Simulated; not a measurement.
# HfO2: band edges, effective masses and transport

Aim: where do the bands of HfO2 have their extrema, how heavy are electrons and holes, and what Seebeck coefficient follows?

Calculated with an electronic-structure code; DFT PBEsol, scalar-relativistic, plane waves, PAW; PAW set soft_1.

Most raw output is cut from this account.

## 1. The starting structure

Symmetry: P2_12_12, No. 18, orthorhombic system. The conventional cell has a = 5.080 Å, b = 5.165 Å, c = 4.891 Å, α = 90.00°, β = 90.00°, γ = 90.00°. Hf has 7 O at 1.99 to 2.25 Å nearest. Nearest to O lie 4 Hf at 2.16 to 2.18 Å. O has 4 Hf at 2.13 to 2.15 Å nearest. Nearest to O lie 3 Hf at 1.99 to 2.25 Å. Farther neighbours and most contacts between anions are not listed.

## 2. A first look on a coarse mesh

A coarse mesh with broad smearing shows cheaply whether there is a gap and how far the cell is from rest. The later settings follow from it.

input.yaml reads:

```yaml
crystal:
  lattice:
    - [5.0803194, 0.0, 0.0]
    - [0.0, 5.16486745, 0.0]
    - [0.0, 0.0, 4.89088365]
  atoms:
    - { symbol: Hf, position: [0.27740918, 0.28179958, 0.72793206] }
    - { symbol: Hf, position: [0.77740918, 0.21820042, 0.27206794] }
    - { symbol: Hf, position: [0.72259082, 0.71820042, 0.72793206] }
    - { symbol: Hf, position: [0.22259082, 0.78179958, 0.27206794] }
    - { symbol: O, position: [0.5, 0.5, 0.42437501] }
    - { symbol: O, position: [0.0, 0.0, 0.57562499] }
    - { symbol: O, position: [0.5, 0.0, 0.51094555] }
    - { symbol: O, position: [0.0, 0.5, 0.48905445] }
    - { symbol: O, position: [0.31318468, 0.66364878, 0.89546538] }
    - { symbol: O, position: [0.81318468, 0.83635122, 0.10453462] }
    - { symbol: O, position: [0.68681532, 0.33635122, 0.89546538] }
    - { symbol: O, position: [0.18681532, 0.16364878, 0.10453462] }
kpoints:
  mp_grid: { grid: [4, 4, 4] }
hamiltonian:
  xc: pbesol
  pseudopotentials: { kind: paw, paw: { folder: soft_1 }, xc_functional: pbe }
scf:
  occupations: { method: gaussian, width: 0.1 }
output:
  forces: true
  stress: true
  eigenvalues: true
basis:
  ecutwfc: 600.0
```

Started as:

```console
> dft run input.yaml --threads 8 --pin off --max-ram 16384MiB --backend cpu --events-out ev --progress --plain --runs-dir out
```

The job ended after 8.2 s (8 threads of Arm Neoverse V1, shared host; peak memory 1.2 GiB).

A gap read on the k-mesh alone can miss the band edges.

Numbers from this step:

```yaml
free_energy: -66903.4002 eV
pressure: 1.649 GPa
energy_per_atom: -5575.2833 eV
volume_per_atom: 10.69 Å³/atom
vbm_k: 0, 0, -0.5
cbm_k: 0, 0, -0.5
gap_on_the_ground_state_mesh: 3.758 eV
direct_gap_on_the_ground_state_mesh: 3.758 eV
```

Force by atom:

| atom | x (eV/Å) | y (eV/Å) | z (eV/Å) | size |
| --- | --- | --- | --- | --- |
| Hf1 | -0.036 | -0.026 | 0.000 | 0.045 |
| Hf2 | -0.036 | 0.026 | 0.000 | 0.045 |
| Hf3 | 0.036 | 0.026 | 0.000 | 0.045 |
| Hf4 | 0.036 | -0.026 | 0.000 | 0.045 |
| O5 | 0.000 | 0.000 | -0.085 | 0.085 |
| O6 | 0.000 | 0.000 | 0.085 | 0.085 |
| O7 | 0.000 | 0.000 | -0.006 | 0.006 |
| O8 | 0.000 | 0.000 | 0.006 | 0.006 |
| O9 | 0.012 | 0.014 | -0.114 | 0.115 |
| O10 | 0.012 | -0.014 | 0.114 | 0.115 |
| O11 | -0.012 | -0.014 | -0.114 | 0.115 |
| O12 | -0.012 | 0.014 | 0.114 | 0.115 |

The cell starts compressed (1.6 GPa), and the mesh shows a gap of 3.76 eV.

## 3. Relaxation

Gaps and masses hang on the geometry, which is therefore relaxed at this level first.

Changes to input.yaml since step 2:

```diff
@@ -24,3 +24,3 @@
 scf:
-  occupations: { method: gaussian, width: 0.1 }
+  occupations: { method: gaussian, width: 0.02 }
 output:
@@ -29,3 +29,12 @@
   eigenvalues: true
+  write_density: true
+  write_potential: true
+  elf: true
+  volumetric_format: npy
 basis:
   ecutwfc: 600.0
+relax:
+  adjacent_minimum: "off"
+  f_tol: 0.005
+  max_steps: 80
+  cell: { stress_tol: 0.05 }
```

The job ended after 84 s (8 threads; peak memory 1.3 GiB).

Relaxation path:

| step | energy less that of the first step (eV) | largest force component (eV/Å) | pressure (GPa) | volume (Å³) |
| --- | --- | --- | --- | --- |
| 1 | 0.0000 | 0.1137 | 1.65 | 128.33 |
| 2 | -0.0046 | 0.0553 | -0.24 | 129.13 |
| 3 | -0.0053 | 0.0190 | -0.14 | 129.06 |
| 4 | -0.0064 | 0.0166 | -0.02 | 128.98 |
| 5 | -0.0071 | 0.0041 | -0.01 | 128.96 |
| 6 | -0.0072 | 0.0147 | 0.03 | 128.93 |
| 7 | -0.0073 | 0.0084 | -0.01 | 128.96 |
| 8 | -0.0073 | 0.0011 | 0.00 | 128.95 |
| 9* | -0.0074 | 0.0011 | 0.00 | 128.95 |

Relaxation steps marked * repeat the geometry before them on a plane-wave basis chosen anew for their cell, so energy and pressure can jump there.

The run keeps the 4 symmetry operations that it works with, so distortions that break them were not tested.

| conventional cell, symmetrised | before | after | change |
| --- | --- | --- | --- |
| a (Å) | 5.080 | 5.134 | +1.1 % |
| b (Å) | 5.165 | 5.134 | -0.6 % |
| c (Å) | 4.891 | 4.893 | +0.0 % |
| volume (Å³/atom) | 10.69 | 10.75 | +0.5 % |

The atoms that moved most (Å, as changes of fractional coordinates times the final cell):

| atom | dx | dy | dz | length |
| --- | --- | --- | --- | --- |
| O11 | -0.059 | -0.055 | -0.008 | 0.081 |
| O9 | 0.059 | 0.055 | -0.008 | 0.081 |
| O12 | -0.059 | 0.055 | 0.008 | 0.081 |
| O10 | 0.059 | -0.055 | 0.008 | 0.081 |
| O7 | 0.000 | 0.000 | -0.051 | 0.051 |
| O8 | 0.000 | 0.000 | 0.051 | 0.051 |
| Hf1 | 0.012 | -0.009 | 0.001 | 0.016 |
| Hf2 | 0.012 | 0.009 | -0.001 | 0.016 |

Numbers from this step:

| Item | Value |
| --- | --- |
| free energy | -66903.4076 eV |
| pressure | 0.003049 GPa |
| energy per atom | -5575.2840 eV |
| volume per atom | 10.75 Å³/atom |
| gap on the ground-state mesh | 3.697 eV |
| direct gap on the ground-state mesh | 3.697 eV |

Electrostatic potential energy in the ac plane at fractional y = 0.500, with atoms of O within 0.2 Å of it. With pseudopotentials it is smooth inside the atoms' cores, unlike the true potential.

Values in eV, 13 rows by 14 columns, each cell a mean:
```
 18  18  17  16  16  17  19  19  18  17  16  17  18  18
 17  17  15  13  13  14  17  17  15  14  13  14  16  17
 17  16  13  10  10  12  15  15  13  10  10  11  14  17
 17  15  13   9   9  11  14  15  13  10   8  11  14  16
 -1   9  13  11  11  13  15  15  14  12  11  12  13   4
-22 -11  12  15  15  14   4  -1   9  15  14  15   4 -20
-23 -16  11  16  16   5 -19 -22 -10  13  17  16   0 -22
-15  -1  15  17  16   1 -22 -23 -15  12  17  16  10 -10
 12  15  16  16  16  11  -9 -14   0  16  16  16  16  14
 17  16  15  15  17  18  16  15  18  17  16  15  16  17
 17  17  16  16  17  19  20  20  19  18  17  16  16  17
 18  18  18  18  19  20  20  20  20  19  18  18  18  18
 18  18  18  18  18  19  20  20  20  19  18  18  18  18
```
Columns run along a (5.1 Å; values clipped at the 3rd and 97th percentile), rows up along c (4.9 Å). Atoms in or near the plane, at fractional coordinates: O at (0.50, 0.42), O at (0.00, 0.50).

ELF in the ac plane at fractional y = 0.500, with atoms of O within 0.2 Å of it. It is the smooth field of the valence electrons, not physical close to the nuclei.

Values, 13 rows by 14 columns, each cell a mean:
```
0.03 0.08 0.22 0.43 0.58 0.52 0.21 0.11 0.37 0.58 0.53 0.33 0.14 0.05
0.04 0.07 0.17 0.33 0.47 0.45 0.22 0.13 0.34 0.48 0.42 0.25 0.11 0.05
0.12 0.07 0.09 0.15 0.22 0.22 0.14 0.10 0.18 0.23 0.19 0.12 0.07 0.09
0.51 0.29 0.10 0.08 0.09 0.09 0.09 0.10 0.09 0.09 0.09 0.08 0.16 0.42
0.78 0.70 0.32 0.08 0.07 0.15 0.33 0.40 0.24 0.10 0.06 0.15 0.52 0.77
0.59 0.78 0.60 0.16 0.16 0.51 0.74 0.76 0.67 0.33 0.10 0.33 0.76 0.71
0.42 0.75 0.64 0.19 0.33 0.75 0.70 0.58 0.77 0.60 0.17 0.36 0.77 0.62
0.74 0.78 0.49 0.14 0.39 0.78 0.62 0.43 0.76 0.66 0.20 0.24 0.68 0.78
0.70 0.55 0.22 0.07 0.30 0.73 0.79 0.76 0.80 0.56 0.14 0.10 0.37 0.65
0.29 0.16 0.06 0.04 0.12 0.41 0.64 0.68 0.56 0.26 0.06 0.04 0.09 0.23
0.06 0.04 0.03 0.03 0.05 0.09 0.16 0.19 0.12 0.06 0.04 0.03 0.03 0.05
0.03 0.04 0.06 0.09 0.13 0.10 0.05 0.03 0.07 0.13 0.12 0.07 0.05 0.03
0.03 0.06 0.13 0.27 0.40 0.34 0.12 0.06 0.23 0.40 0.36 0.20 0.09 0.04
```
Columns run along a (5.1 Å), rows up along c (4.9 Å). Atoms in or near the plane, at fractional coordinates: O at (0.50, 0.42), O at (0.00, 0.50).

Valence density in the ac plane at fractional y = 0.500, with atoms of O within 0.2 Å of it. It is the smooth field of the valence electrons, not physical close to the nuclei.

Values in e/Å³, 13 rows by 14 columns, each cell a mean:
```
0.0 0.1 0.2 0.3 0.5 0.4 0.2 0.2 0.3 0.5 0.4 0.2 0.1 0.1
0.1 0.1 0.2 0.4 0.6 0.5 0.3 0.2 0.4 0.6 0.5 0.3 0.1 0.1
0.1 0.1 0.2 0.4 0.5 0.4 0.2 0.2 0.3 0.5 0.5 0.3 0.1 0.1
0.3 0.3 0.2 0.3 0.3 0.3 0.2 0.2 0.2 0.3 0.3 0.2 0.2 0.3
1.6 0.9 0.4 0.2 0.2 0.3 0.4 0.4 0.3 0.2 0.2 0.3 0.6 1.3
5.7 2.7 0.7 0.2 0.2 0.6 1.3 1.7 0.9 0.4 0.2 0.4 1.3 4.3
7.3 3.4 0.8 0.3 0.4 1.3 4.2 5.6 2.6 0.7 0.2 0.4 1.6 5.5
3.3 1.6 0.5 0.2 0.4 1.6 5.5 7.3 3.4 0.8 0.2 0.3 0.9 2.5
0.7 0.5 0.2 0.1 0.3 0.9 2.5 3.4 1.6 0.5 0.2 0.2 0.3 0.6
0.2 0.1 0.1 0.1 0.1 0.3 0.6 0.7 0.4 0.2 0.1 0.1 0.1 0.2
0.1 0.1 0.1 0.1 0.1 0.1 0.1 0.1 0.1 0.1 0.1 0.1 0.1 0.1
0.0 0.1 0.1 0.1 0.1 0.1 0.1 0.1 0.1 0.1 0.1 0.1 0.1 0.0
0.0 0.1 0.1 0.2 0.2 0.2 0.1 0.1 0.2 0.2 0.2 0.1 0.1 0.0
```
Columns run along a (5.1 Å), rows up along c (4.9 Å). Atoms in or near the plane, at fractional coordinates: O at (0.50, 0.42), O at (0.00, 0.50).

## 4. Tight relaxation

The runs that follow take small differences, which need a base closer to rest than an ordinary relaxation gives.

input.yaml reads:

```yaml
crystal:
  lattice:
    - [5.1318399643, 0.0, 0.0]
    - [0.0, 5.1355079832, 0.0]
    - [0.0, 0.0, 4.892763294]
  atoms:
    - { symbol: Hf, position: [0.2798438917, 0.2800127288, 0.728178263] }
    - { symbol: Hf, position: [0.7798438917, 0.2199872712, 0.271821737] }
    - { symbol: Hf, position: [0.7201561083, 0.7199872712, 0.728178263] }
    - { symbol: Hf, position: [0.2201561083, 0.7800127288, 0.271821737] }
    - { symbol: O, position: [0.5, 0.5, 0.4221309472] }
    - { symbol: O, position: [0.0, 0.0, 0.5778690528] }
    - { symbol: O, position: [0.5, 0.0, 0.5004305649] }
    - { symbol: O, position: [0.0, 0.5, 0.4995694351] }
    - { symbol: O, position: [0.324776106, 0.6743344907, 0.8937398009] }
    - { symbol: O, position: [0.824776106, 0.8256655093, 0.1062601991] }
    - { symbol: O, position: [0.675223894, 0.3256655093, 0.8937398009] }
    - { symbol: O, position: [0.175223894, 0.1743344907, 0.1062601991] }
kpoints:
  mp_grid: { grid: [4, 4, 4] }
hamiltonian:
  xc: pbesol
  pseudopotentials: { kind: paw, paw: { folder: soft_1 }, xc_functional: pbe }
scf:
  occupations: { method: fixed }
output:
  forces: true
  stress: true
  eigenvalues: true
basis:
  ecutwfc: 600.0
relax:
  adjacent_minimum: "off"
  f_tol: 0.001
  max_steps: 60
  cell: { stress_tol: 0.01 }
```

Wall time 26 s (8 threads); peak memory 1.2 GiB; 3.3 min of CPU time.

Little changed from the start: no atom moved by 0.005 Å and no cell edge by 0.1 %.

Numbers from this step:

```
pressure : -8.23e-4 GPa
```

## 5. Bands over the whole zone

A mesh of 8×8×10 points at fixed density shows where the extrema lie and feeds the interpolation.

input.yaml reads:

```yaml
crystal:
  lattice:
    - [5.1319864902, 0.0, 0.0]
    - [0.0, 5.135450207, 0.0]
    - [0.0, 0.0, 4.8927443787]
  atoms:
    - { symbol: Hf, position: [0.279838828, 0.2800112012, 0.7281716706] }
    - { symbol: Hf, position: [0.779838828, 0.2199887988, 0.2718283294] }
    - { symbol: Hf, position: [0.720161172, 0.7199887988, 0.7281716706] }
    - { symbol: Hf, position: [0.220161172, 0.7800112012, 0.2718283294] }
    - { symbol: O, position: [0.5, 0.5, 0.4221265368] }
    - { symbol: O, position: [0.0, 0.0, 0.5778734632] }
    - { symbol: O, position: [0.5, 0.0, 0.5004284616] }
    - { symbol: O, position: [0.0, 0.5, 0.4995715384] }
    - { symbol: O, position: [0.3247906308, 0.6743387127, 0.8937380673] }
    - { symbol: O, position: [0.8247906308, 0.8256612873, 0.1062619327] }
    - { symbol: O, position: [0.6752093692, 0.3256612873, 0.8937380673] }
    - { symbol: O, position: [0.1752093692, 0.1743387127, 0.1062619327] }
kpoints:
  mp_grid: { grid: [4, 4, 4] }
  band_path:
    path:
      - [[0.0, 0.0, 0.0], [0.5, 0.0, 0.0], [0.5, 0.5, 0.0], [0.0, 0.5, 0.0], [0.0, 0.0, 0.0], [0.0, 0.0, 0.5], [0.5, 0.0, 0.5], [0.5, 0.5, 0.5], [0.0, 0.5, 0.5], [0.0, 0.0, 0.5]]
      - [[0.5, 0.0, 0.0], [0.5, 0.0, 0.5]]
      - [[0.0, 0.5, 0.0], [0.0, 0.5, 0.5]]
      - [[0.5, 0.5, 0.0], [0.5, 0.5, 0.5]]
    npoints: 8
hamiltonian:
  xc: pbesol
  pseudopotentials: { kind: paw, paw: { folder: soft_1 }, xc_functional: pbe }
scf:
  occupations: { method: gaussian, width: 0.01 }
  n_extra_bands: 18
output:
  eigenvalues: true
  boltztrap: { nscf_kmesh: [8, 8, 10] }
basis:
  ecutwfc: 600.0
checkpoint:
  read: start.run
  write: ck
  compress: false
  write_wavefunctions: false
  write_every: 100000
```

Elapsed: 71 s, on 8 threads; peak memory 2.2 GiB; 9.4 min of CPU time.

Electronic bands along the path, in eV, zero at the Fermi level of the run; v1 is the highest filled band, c1 the lowest empty one:

| point | v4 | v3 | v2 | v1 | c1 | c2 | c3 | c4 |
| --- | --- | --- | --- | --- | --- | --- | --- | --- |
| Γ | -2.96 | -2.03 | -1.99 | -1.99 | 2.13 | 2.65 | 3.12 | 3.63 |
| halfway | -2.80 | -2.16 | -2.15 | -2.01 | 2.25 | 2.78 | 3.47 | 3.56 |
| X | -2.42 | -2.42 | -2.06 | -2.06 | 2.63 | 2.63 | 3.61 | 3.61 |
| halfway | -2.51 | -2.51 | -2.15 | -2.15 | 2.81 | 2.81 | 3.59 | 3.59 |
| S | -2.72 | -2.72 | -2.22 | -2.22 | 3.02 | 3.02 | 3.74 | 3.74 |
| halfway | -2.51 | -2.51 | -2.15 | -2.15 | 2.81 | 2.81 | 3.58 | 3.58 |
| Y | -2.42 | -2.42 | -2.06 | -2.06 | 2.63 | 2.63 | 3.61 | 3.61 |
| halfway | -2.80 | -2.16 | -2.15 | -2.01 | 2.25 | 2.78 | 3.47 | 3.55 |
| Γ | -2.96 | -2.03 | -1.99 | -1.99 | 2.13 | 2.65 | 3.12 | 3.63 |
| halfway | -2.63 | -2.63 | -1.98 | -1.98 | 2.15 | 2.73 | 3.35 | 3.49 |
| Z | -2.58 | -2.57 | -1.85 | -1.85 | 1.85 | 2.92 | 3.66 | 3.66 |
| halfway | -2.60 | -2.53 | -2.02 | -1.92 | 2.26 | 3.02 | 3.19 | 3.67 |
| U | -2.65 | -2.65 | -2.02 | -2.02 | 2.79 | 2.79 | 3.18 | 3.18 |
| halfway | -2.95 | -2.95 | -2.07 | -2.07 | 2.83 | 2.83 | 3.25 | 3.25 |
| R | -3.32 | -3.32 | -2.07 | -2.07 | 3.07 | 3.07 | 3.32 | 3.32 |
| halfway | -2.95 | -2.95 | -2.07 | -2.07 | 2.83 | 2.83 | 3.26 | 3.26 |
| T | -2.65 | -2.65 | -2.02 | -2.02 | 2.79 | 2.79 | 3.19 | 3.19 |
| halfway | -2.60 | -2.52 | -2.01 | -1.92 | 2.26 | 3.02 | 3.20 | 3.67 |
| Z | -2.58 | -2.57 | -1.85 | -1.85 | 1.85 | 2.92 | 3.66 | 3.66 |
| jump to X | -2.42 | -2.42 | -2.06 | -2.06 | 2.63 | 2.63 | 3.61 | 3.61 |
| halfway | -2.46 | -2.46 | -2.09 | -2.09 | 2.68 | 2.68 | 3.49 | 3.49 |
| U | -2.65 | -2.65 | -2.02 | -2.02 | 2.79 | 2.79 | 3.18 | 3.18 |
| jump to Y | -2.42 | -2.42 | -2.06 | -2.06 | 2.63 | 2.63 | 3.61 | 3.61 |
| halfway | -2.45 | -2.45 | -2.08 | -2.08 | 2.68 | 2.68 | 3.49 | 3.49 |
| T | -2.65 | -2.65 | -2.02 | -2.02 | 2.79 | 2.79 | 3.19 | 3.19 |
| jump to S | -2.72 | -2.72 | -2.22 | -2.22 | 3.02 | 3.02 | 3.74 | 3.74 |

The path shows a direct gap of 3.70 eV (valence top at Z, conduction bottom at Z).

## 6. Curvature at the band edges

Central differences along 13 directions give the curvature at each extremum. Two step lengths are used, which the caption names.

input.yaml, the sections that differ from step 5:

```yaml
kpoints:
  mp_grid: { grid: [4, 4, 4] }
output:
  eigenvalues: true
  eigenstates:
    kpoints:
      - [0.0, 0.0, -0.5]
      - [0.006534248, 0.0, -0.5]
      - [0.0, 0.006538658, -0.5]
      - [0.0, 0.0, -0.493770364]
      - [0.004620411, 0.00462353, -0.5]
      - [0.004620411, -0.00462353, -0.5]
      - [0.004620411, 0.0, -0.495594982]
      - [0.004620411, 0.0, -0.504405018]
      [... 204 more points cut here ...]
# crystal, hamiltonian, scf, basis, checkpoint: as in step 5
```

Run time: 81 s. Hardware: 8 threads; peak memory 2.6 GiB.

This step gave:

* gap: 3.697 eV
* least direct gap at the extrema: 3.697 eV

Principal masses from central differences at 0.008 and 0.03 1/Å; none where several bands meet, where no mass tensor could be fitted or where the gap at the point is too small for a parabola. Band extrema:

| band | point | k1 | k2 | k3 | valleys in the zone | degeneracy | E - E_VBM (eV) | direct gap there (eV) | m1 (m_e) | m2 (m_e) | m3 (m_e) | DOS mass of one valley (m_e) | conductivity mass (m_e) | non-parabolicity (1/eV) |
| --- | --- | --- | --- | --- | --- | --- | --- | --- | --- | --- | --- | --- | --- | --- |
| conduction | Z | 0 | 0 | -0.5 | 1 | 1 | 3.697 | 3.697 | 0.731 | 0.732 | 1.18 | 0.858 | 0.838 | - |
| conduction | Γ | 0 | 0 | 0 | 1 | 1 | 3.983 | 4.12 | 0.618 | 1.87 | 1.88 | 1.3 | 1.12 | - |
| valence | Z | 0 | 0 | -0.5 | 1 | 2 | 0 | 3.697 | - | - | - | - | - | - |
| valence | Γ | 0 | 0 | 0 | 1 | 2 | -0.1365 | 4.12 | - | - | - | - | - | - |

Cartesian directions of the cell. Directional masses, by row:

| band | point | branch from the edge | offset from the edge (eV) | m along 100 (m_e) | m along 010 (m_e) | m along 001 (m_e) | m along 110 (m_e) | m along 101 (m_e) | m along 011 (m_e) | m along 111 (m_e) |
| --- | --- | --- | --- | --- | --- | --- | --- | --- | --- | --- |
| conduction | Z | 1 | 0 | 0.731 | 0.732 | 1.18 | 0.732 | 0.903 | 0.904 | 0.838 |
| conduction | Γ | 1 | 0 | 1.87 | 1.88 | 0.618 | 1.88 | 0.929 | 0.93 | 1.12 |
| valence | Z | 1 | 0 | 3.51 | 1.55 | 1.57 | 2.42 | 2.17 | 1.56 | 2.01 |
| valence | Z | 2 | 0.0015 | 1.55 | 3.48 | 1.55 | 1.93 | 1.55 | 2.14 | 1.82 |
| valence | Γ | 1 | 0 | 34.6 | 20.4 | 12.4 | 5.15 | 17.5 | 13.5 | 6.23 |
| valence | Γ | 2 | 1.00e-4 | 0.687 | 0.701 | 12.4 | 0.783 | 1.46 | 1.5 | 1.24 |
| valence | Γ | 3 | 0.0407 | 2.3 | 2.25 | 0.393 | 2.22 | 0.638 | 0.636 | 0.821 |

The band alignment (eV, zero at the valence-band maximum):

|  | energy (eV) |
| --- | --- |
| conduction Z | 3.70 |
| conduction Γ | 3.98 |
| valence Z | 0.00 |
| valence Z | 0.00 |
| valence Γ | -0.14 |
| valence Γ | -0.14 |
| valence Γ | -0.18 |

The refined gap is 3.697 eV, within a few meV of the value on the ground-state mesh. Spin–orbit coupling is left out, and with these heavy atoms it can move the edges and change the masses.

(Part 1 of 2 ends here.)

[Launcher and loader lines and one remark on files are left out of these logs.]

[Logs are printed without paths, hosts, clocks, repeated set-up lines and the standing remarks that a program may print on its own settings, such as how far it seeks lower states.]

[Hosts, paths, dates, database ids (printed as entryN), source tags and the programs' standing remarks are cut or masked in the printed files.]
